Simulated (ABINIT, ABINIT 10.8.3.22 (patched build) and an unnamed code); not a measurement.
# Do two plane-wave codes agree on KMgF3 (Pm-3m)?

At matched settings, how closely do two programs agree for KMgF3 (Pm-3m)?

Method: PBE and many-body steps on it, plane waves, in ABINIT 10.8.3.22 (patched build) and the unnamed code.

### 1. Set-up

It takes space group Pm-3m (No. 221, cubic). The conventional cell has a = 3.986 Å, b = 3.986 Å, c = 3.986 Å, α = 90.00°, β = 90.00°, γ = 90.00°. Nearest to K lie 12 F at 2.82 Å. Mg has 6 F at 1.99 Å nearest. Nearest to F lie 2 Mg at 1.99 Å and 4 K at 2.82 Å. Farther neighbours and most contacts between anions are not listed.

The cell and positions come from the Crystallography Open Database and are kept as given unless a step says otherwise.

### 2. Empty states on the mesh, 2×2×2 mesh, 134 bands

This step: ABINIT 10.8.3.22 (patched build); DFT, PBE, plane waves, norm-conserving pseudopotentials.

The sums over transitions need many empty states on a uniform mesh; this step solves for them.

Input file run.abi:

```
acell 3*1.0 Angstrom
rprim 
  3.985900000000 0.000000000000 0.000000000000
  0.000000000000 3.985900000000 0.000000000000
  0.000000000000 0.000000000000 3.985900000000
ntypat 3
znucl 19 12 9
natom 5
typat 1 2 3 3 3
xred 
  0.500000000000 0.500000000000 0.500000000000
  0.000000000000 0.000000000000 0.000000000000
  0.500000000000 0.000000000000 0.000000000000
  0.000000000000 0.500000000000 0.000000000000
  0.000000000000 0.000000000000 0.500000000000
pp_dirpath "pseudos"
pseudos "K.upf, Mg.upf, F.upf"
ecut 38
ngkpt 2 2 2
nshiftk 1
shiftk 0 0 0
kptopt 1
chksymbreak 0
iscf -2
irdden 1
istwfk *1
nband 134
nbdbuf 12
tolwfr 1e-09
nstep 60
prtvol 0
indata_prefix "in"
outdata_prefix "out"
tmpdata_prefix "tmp"
```

Launch:

```
abinit run.abi > log
```

Numbers of over 12 decimals in the logs are rounded to 6 here.

The program printed:

```text
.Version 10.8.3.22 of ABINIT. v10.8.2 released Aug 2026.

 Symmetries : space group Pm -3 m (#221); Bravais cP (primitive cubic)
[... echo of the input left out ...]
== DATASET  1 ==================================================================
-   mpi_nproc: 1, omp_nthreads: -1 (-1 if OMP is not activated)

--- !DatasetInfo
iteration_state: {dtset: 1, }
dimensions: {natom: 5, nkpt: 4, mband: 134, nsppol: 1, nspinor: 1, nspden: 1, mpw: 4801, }
cutoff_energies: {ecut:  38.0, pawecutdg:  -1.0, }
[...]
2.68626    2.73783    2.75186    2.80872    2.80872    2.86245    2.86245    2.86245
   2.86510    2.86510    2.86510    3.01706    3.01706    3.01706    3.04158    3.04265
   3.04266    3.07573    3.07576    3.07584    3.13209    3.13412
 prteigrs : prtvol=0 or 1, do not print more k-points.

== END DATASET(S) ==============================================================
================================================================================

 -outvars: echo values of variables after computation  --------
            nband         134
             nkpt           4
          spgroup         221
 [... the other variables as echoed above ...]

 Calculation completed.
```

It took 67 s on 1 MPI rank of Arm Neoverse V2, shared host; peak memory 0.11 GiB.

This step gave:

```
gap                                                           : 7.354 eV
k of the valence top                                          : 0.5, 0.5, 0.5
k of the conduction bottom                                    : 0, 0, 0
least direct gap                                              : 7.679 eV
k points computed                                             : 4
lowest point of the top converged band, above the valence top : 75.4994 eV
```

On this mesh the gap is 7.354 eV.

The density comes from a self-consistent run that is not shown.

### 3. Screening, 2×2×2 mesh, 61 bands, screening to 114.3 eV

The RPA dielectric matrix is built and inverted for each q.

This step: RPA screening on PBE, plane waves, norm-conserving pseudopotentials.

run.abi, as its differences from that of step 2:

```diff
@@ -23,10 +23,11 @@
 chksymbreak 0
-iscf -2
-irdden 1
 istwfk *1
-nband 134
-nbdbuf 12
-tolwfr 1e-09
-nstep 60
-prtvol 0
+occopt 1
+irdwfk 1
+optdriver 3
+nband 61
+ecuteps 4.2
+inclvkb 2
+awtr 1
+symchi 1
 indata_prefix "in"
```

Launch:

```
abinit run.abi > log
```

The program printed:

```text
.Version 10.8.3.22 of ABINIT. v10.8.2 released Aug 2026.

 Symmetries : space group Pm -3 m (#221); Bravais cP (primitive cubic)
[... echo of the input left out ...]
== DATASET  1 ==================================================================
-   mpi_nproc: 1, omp_nthreads: -1 (-1 if OMP is not activated)

--- !DatasetInfo
iteration_state: {dtset: 1, }
dimensions: {natom: 5, nkpt: 4, mband: 61, nsppol: 1, nspinor: 1, nspden: 1, mpw: 4801, }
cutoff_energies: {ecut:  38.0, pawecutdg:  -1.0, }
electrons: {nelect:   4.00000000E+01, charge:   0.00000000E+00, occopt:   1.00000000E+00, tsmear:   1.00000000E-02, }

 SCREENING: Calculation of the susceptibility and dielectric matrices

 Based on a program developped by R.W. Godby, V. Olevano, G. Onida, and L. Reining.
 Incorporated in ABINIT by V. Olevano, G.-M. Rignanese, and M. Torrent.
.Using double precision arithmetic ; gwpc =  8

[... cell and pseudopotentials left out ...]
--------------------------------------------------------------------------------

 ==== K-mesh for the wavefunctions ====
 Number of points in the irreducible wedge :     4
[... list of points left out ...]
 Together with 48 symmetry operations and time-reversal symmetry
 yields     8 points in the full Brillouin Zone.

 ==== Q-mesh for the screening function ====
 Number of points in the irreducible wedge :     4
[... list of points left out ...]
 Together with 48 symmetry operations and time-reversal symmetry
 yields     8 points in the full Brillouin Zone.

 setmesh: FFT mesh size selected  =    27x   27x   27
          total number of points  =        19683

 vcoul_init : cutoff-mode = AUXILIARY_FUNCTION
 q-points for optical limit:   1
     1)      0.000010    0.000020    0.000030

- screening: taking advantage of time-reversal symmetry
- Maximum band index for partially occupied states nbvw = 20
- Remaining bands to be divided among processors   nbcw = 41
- Number of bands treated by each node ~41

 Number of electrons calculated from density =   40.0000; Expected =   40.0000
 average of density, n =  0.093602
 r_s =    1.3663
 omega_plasma =   29.5119 [eV]

 calculating chi0 at frequencies [eV] :
  1    0.000000E+00    0.000000E+00
  2    0.000000E+00    2.951194E+01

--------------------------------------------------------------------------------
  q-point number  1        q = ( 0.000000, 0.000000, 0.000000) [r.l.u.]
--------------------------------------------------------------------------------
[... chi0 elements left out ...]
 For q-point:  0.000010 0.000020 0.000030
  dielectric constant =   2.0149
  dielectric constant without local fields =   2.1493

  Average fulfillment of the sum rule on Im[epsilon] for q-point    1 :     30.43  [%]
[... wings left out ...]
  q-point number  2        q = ( 0.500000, 0.000000, 0.000000) [r.l.u.]
--------------------------------------------------------------------------------
[... chi0 elements left out ...]
  Average fulfillment of the sum rule on Im[epsilon] for q-point    2 :     38.22  [%]

 [... 2 further q-points ...]
```

It took 14 s on 1 MPI rank; peak memory 0.21 GiB.

Numbers from this step:

```yaml
eps_infinity_with_local_fields_on_this_mesh_along_the_program_s_q_direction: 2.015
the_same_without_local_fields: 2.149
plasma_frequency: 29.51 eV
plane_waves_in_the_screening_matrix: 179
```

Local fields lower ε∞ by 6 %. On a Γ-centred mesh this coarse the value itself is usually too large, while a short band sum pulls it down.

### 4. ABINIT, norm-conserving, Godby-Needs plasmon pole

The self-energy is evaluated for the states that the input lists, and the levels follow from it, in one-shot runs by the linearised quasiparticle equation.

This step: G0W0 on PBE, plane waves, norm-conserving pseudopotentials.

run.abi, as its differences from that of step 3:

```diff
@@ -26,8 +26,17 @@
 irdwfk 1
-optdriver 3
+optdriver 4
 nband 61
+gwcalctyp 0
+ecutsigx 38
+symsigma 1
+nkptgw 2
+kptgw 
+  0.5000000000 0.5000000000 0.5000000000
+  0.0000000000 0.0000000000 0.0000000000
+bdgw 
+  18 23
+  18 23
 ecuteps 4.2
-inclvkb 2
-awtr 1
-symchi 1
+irdscr 1
+ppmodel 1
 indata_prefix "in"
```

Launch:

```
abinit run.abi > log
```

The program printed:

```text
.Version 10.8.3.22 of ABINIT. v10.8.2 released Aug 2026.

 Symmetries : space group Pm -3 m (#221); Bravais cP (primitive cubic)
[... echo of the input left out ...]
== DATASET  1 ==================================================================
-   mpi_nproc: 1, omp_nthreads: -1 (-1 if OMP is not activated)

--- !DatasetInfo
iteration_state: {dtset: 1, }
dimensions: {natom: 5, nkpt: 4, mband: 61, nsppol: 1, nspinor: 1, nspden: 1, mpw: 4801, }
cutoff_energies: {ecut:  38.0, pawecutdg:  -1.0, }
electrons: {nelect:   4.00000000E+01, charge:   0.00000000E+00, occopt:   1.00000000E+00, tsmear:   1.00000000E-02, }

 SIGMA: Calculation of the GW corrections

 Based on a program developped by R.W. Godby, V. Olevano, G. Onida, and L. Reining.
 Incorporated in ABINIT by V. Olevano, G.-M. Rignanese, and M. Torrent.
.Using double precision arithmetic ; gwpc =  8

[... cell and pseudopotentials left out ...]
--------------------------------------------------------------------------------

 ==== K-mesh for the wavefunctions ====
 Number of points in the irreducible wedge :     4
[... list of points left out ...]
 Together with 48 symmetry operations and time-reversal symmetry
 yields     8 points in the full Brillouin Zone.

 ==== Q-mesh for screening function ====
 Number of points in the irreducible wedge :     4
[... list of points left out ...]
 Together with 48 symmetry operations and time-reversal symmetry
 yields     8 points in the full Brillouin Zone.

 vcoul_init : cutoff-mode = AUXILIARY_FUNCTION
 q-points for optical limit:   1
     1)      0.000010    0.000020    0.000030
 setmesh: FFT mesh size selected  =    45x   45x   45
          total number of points  =        91125

 Number of electrons calculated from density =   40.0000; Expected =   40.0000
 average of density, n =  0.093602
 r_s =    1.3663
 omega_plasma =   29.5119 [eV]

 === KS Band Gaps ===
  >>>> For spin  1
   Minimum direct gap =   7.6793 [eV], located at k-point      :   0.0000  0.0000  0.0000
   Fundamental gap    =   7.3534 [eV], Top of valence bands at :   0.5000  0.5000  0.5000
                                       Bottom of conduction at :   0.0000  0.0000  0.0000
 SIGMA fundamental parameters:
 PLASMON POLE MODEL  1
 number of plane-waves for SigmaX                 4801
 number of plane-waves for SigmaC and W            179
 number of plane-waves for wavefunctions          4801
 number of bands                                    61
 number of independent spin polarizations            1
 number of spinorial components                      1
 number of k-points in IBZ                           4
 number of q-points in IBZ                           4
 number of symmetry operations                      48
 number of k-points in BZ                            8
 number of q-points in BZ                            8
 number of frequencies for dSigma/dE                 9
 frequency step for dSigma/dE [eV]                0.25
 number of omega for Sigma on real axis              0
 max omega for Sigma on real axis  [eV]           0.00
 zcut for avoiding poles [eV]                     0.10

 EPSILON^-1 parameters (SCR file):
 dimension of the eps^-1 matrix on file            179
 dimension of the eps^-1 matrix used               179
 number of plane-waves for wavefunctions          4801
 number of bands                                    61
 number of q-points in IBZ                           4
 number of frequencies                               2
 number of real frequencies                          1
 number of imag frequencies                          1

 matrix elements of self-energy operator (all in [eV])

 Perturbative Calculation

--- !SelfEnergy_ee
iteration_state: {dtset: 1, }
kpoint     : [   0.500,    0.500,    0.500, ]
spin       : 1
KS_gap     :   10.483
QP_gap     :   15.193
Delta_QP_KS:    4.709
data: !SigmaeeData |
     Band     E0 <VxcDFT>   SigX SigC(E0)      Z dSigC/dE  Sig(E)    E-E0       E
       18   0.825 -22.989 -30.354   5.043   0.829  -0.206 -24.914  -1.925  -1.100
       19   0.825 -22.989 -30.354   5.043   0.829  -0.206 -24.914  -1.925  -1.100
       20   0.825 -22.989 -30.354   5.043   0.829  -0.206 -24.914  -1.925  -1.100
       21  11.308 -11.314  -5.632  -2.583   0.898  -0.113  -8.530   2.784  14.092
       22  11.308 -11.314  -5.632  -2.583   0.898  -0.113  -8.530   2.784  14.092
       23  11.308 -11.314  -5.632  -2.583   0.898  -0.113  -8.530   2.784  14.092

--- !SelfEnergy_ee
iteration_state: {dtset: 1, }
kpoint     : [   0.000,    0.000,    0.000, ]
spin       : 1
KS_gap     :    7.679
QP_gap     :   11.495
Delta_QP_KS:    3.816
data: !SigmaeeData |
     Band     E0 <VxcDFT>   SigX SigC(E0)      Z dSigC/dE  Sig(E)    E-E0       E
[...]
21   8.179 -10.716  -6.020  -2.635   0.899  -0.113  -8.863   1.853  10.031
       22  10.942 -10.106  -4.678  -2.546   0.901  -0.109  -7.508   2.598  13.540
       23  10.942 -10.106  -4.678  -2.546   0.901  -0.109  -7.508   2.598  13.540

== END DATASET(S) ==============================================================
================================================================================

 -outvars: echo values of variables after computation  --------
           etotal      0.0000000000E+00
            nband          61
             nkpt           4
          spgroup         221
 [... the other variables as echoed above ...]

 Calculation completed.
```

Elapsed: 7.1 s, on 1 MPI rank; peak memory 0.26 GiB.

This step gave:

- G0W0 gap on the points computed: 11.13 eV
- starting gap on the mesh: 7.354 eV
- k of the valence top: 0.5, 0.5, 0.5
- k of the conduction bottom: 0, 0, 0
- Z at the valence top: 0.829
- Z at the conduction bottom: 0.899
- least direct G0W0 gap on the computed points: 11.50 eV

The gap on the mesh goes from 7.35 eV to 11.13 eV, a correction of +3.78 eV.

### 5. Screening, 2×2×2 mesh, 61 bands, screening to 114.3 eV

This step: RPA screening on PBE, plane waves, norm-conserving pseudopotentials.

run.abi, as its differences from that of step 4:

```diff
@@ -26,17 +26,14 @@
 irdwfk 1
-optdriver 4
+optdriver 3
 nband 61
-gwcalctyp 0
-ecutsigx 38
-symsigma 1
-nkptgw 2
-kptgw 
-  0.5000000000 0.5000000000 0.5000000000
-  0.0000000000 0.0000000000 0.0000000000
-bdgw 
-  18 23
-  18 23
 ecuteps 4.2
-irdscr 1
-ppmodel 1
+inclvkb 2
+awtr 1
+symchi 1
+gwcalctyp 2
+nfreqre 16
+freqremax 40 eV
+nfreqim 8
+spmeth 1
+nomegasf 120
 indata_prefix "in"
```

Launch:

```
abinit run.abi > log
```

The program printed:

```text
.Version 10.8.3.22 of ABINIT. v10.8.2 released Aug 2026.

 Symmetries : space group Pm -3 m (#221); Bravais cP (primitive cubic)
[... echo of the input left out ...]
== DATASET  1 ==================================================================
-   mpi_nproc: 1, omp_nthreads: -1 (-1 if OMP is not activated)

--- !DatasetInfo
iteration_state: {dtset: 1, }
dimensions: {natom: 5, nkpt: 4, mband: 61, nsppol: 1, nspinor: 1, nspden: 1, mpw: 4801, }
cutoff_energies: {ecut:  38.0, pawecutdg:  -1.0, }
electrons: {nelect:   4.00000000E+01, charge:   0.00000000E+00, occopt:   1.00000000E+00, tsmear:   1.00000000E-02, }

 SCREENING: Calculation of the susceptibility and dielectric matrices

 Based on a program developped by R.W. Godby, V. Olevano, G. Onida, and L. Reining.
 Incorporated in ABINIT by V. Olevano, G.-M. Rignanese, and M. Torrent.
.Using double precision arithmetic ; gwpc =  8

[... cell and pseudopotentials left out ...]
--------------------------------------------------------------------------------

 ==== K-mesh for the wavefunctions ====
 Number of points in the irreducible wedge :     4
[... list of points left out ...]
 Together with 48 symmetry operations and time-reversal symmetry
 yields     8 points in the full Brillouin Zone.

 ==== Q-mesh for the screening function ====
 Number of points in the irreducible wedge :     4
[... list of points left out ...]
 Together with 48 symmetry operations and time-reversal symmetry
 yields     8 points in the full Brillouin Zone.

 setmesh: FFT mesh size selected  =    27x   27x   27
          total number of points  =        19683

 vcoul_init : cutoff-mode = AUXILIARY_FUNCTION
 q-points for optical limit:   1
     1)      0.000010    0.000020    0.000030

- screening: taking advantage of time-reversal symmetry
- Maximum band index for partially occupied states nbvw = 20
- Remaining bands to be divided among processors   nbcw = 41
- Number of bands treated by each node ~41

 Number of electrons calculated from density =   40.0000; Expected =   40.0000
 average of density, n =  0.093602
 r_s =    1.3663
 omega_plasma =   29.5119 [eV]

 calculating chi0 at frequencies [eV] :
  1    0.000000E+00    0.000000E+00
  2    2.666667E+00    0.000000E+00
  3    5.333333E+00    0.000000E+00
[...]
23    0.000000E+00    7.516176E+01
 24    0.000000E+00    1.058286E+02

--------------------------------------------------------------------------------
  q-point number  1        q = ( 0.000000, 0.000000, 0.000000) [r.l.u.]
--------------------------------------------------------------------------------
[... chi0 elements left out ...]
  [... further frequencies ...]

 No. of calculated frequencies >  15, stop printing
 For q-point:  0.000010 0.000020 0.000030
  dielectric constant =   2.0161
  dielectric constant without local fields =   2.1507

  Average fulfillment of the sum rule on Im[epsilon] for q-point    1 :     30.43  [%]
[... wings left out ...]
  q-point number  2        q = ( 0.500000, 0.000000, 0.000000) [r.l.u.]
--------------------------------------------------------------------------------
[... chi0 elements left out ...]
  [... further frequencies ...]

 No. of calculated frequencies >  15, stop printing
  Average fulfillment of the sum rule on Im[epsilon] for q-point    2 :     38.22  [%]

 [... 2 further q-points ...]
```

Wall time 16 s (1 MPI rank); peak memory 0.26 GiB.

Numbers from this step:

```yaml
eps_infinity_with_local_fields_on_this_mesh_along_the_program_s_q_direction: 2.016
the_same_without_local_fields: 2.151
plasma_frequency: 29.51 eV
plane_waves_in_the_screening_matrix: 179
```

[end of part 1 of 2]

[Paths, hosts, dates, memory and timing lines, banners, echoed tables and standing remarks are left out of the program output.]

[Logs are printed without paths, hosts, clocks, repeated set-up lines and the standing remarks that a program may print on its own settings, such as how far it seeks lower states.]

[Runs of the session that timed out or met a known fault of the program may be left out.]

[Hosts, paths, dates, database ids (printed as entryN), source tags and the programs' standing remarks are cut or masked in the printed files.]

[G0W0 gaps are taken among the corrected bands and points alone; a level outside them can change the order at an edge.]

[Where the unnamed code stands beside ABINIT at settings called matched, ABINIT's density can come from a denser mesh and the files from another edition; pairs whose starting gaps differed by over 0.03 eV were left out, so agreement reads better than it is.]
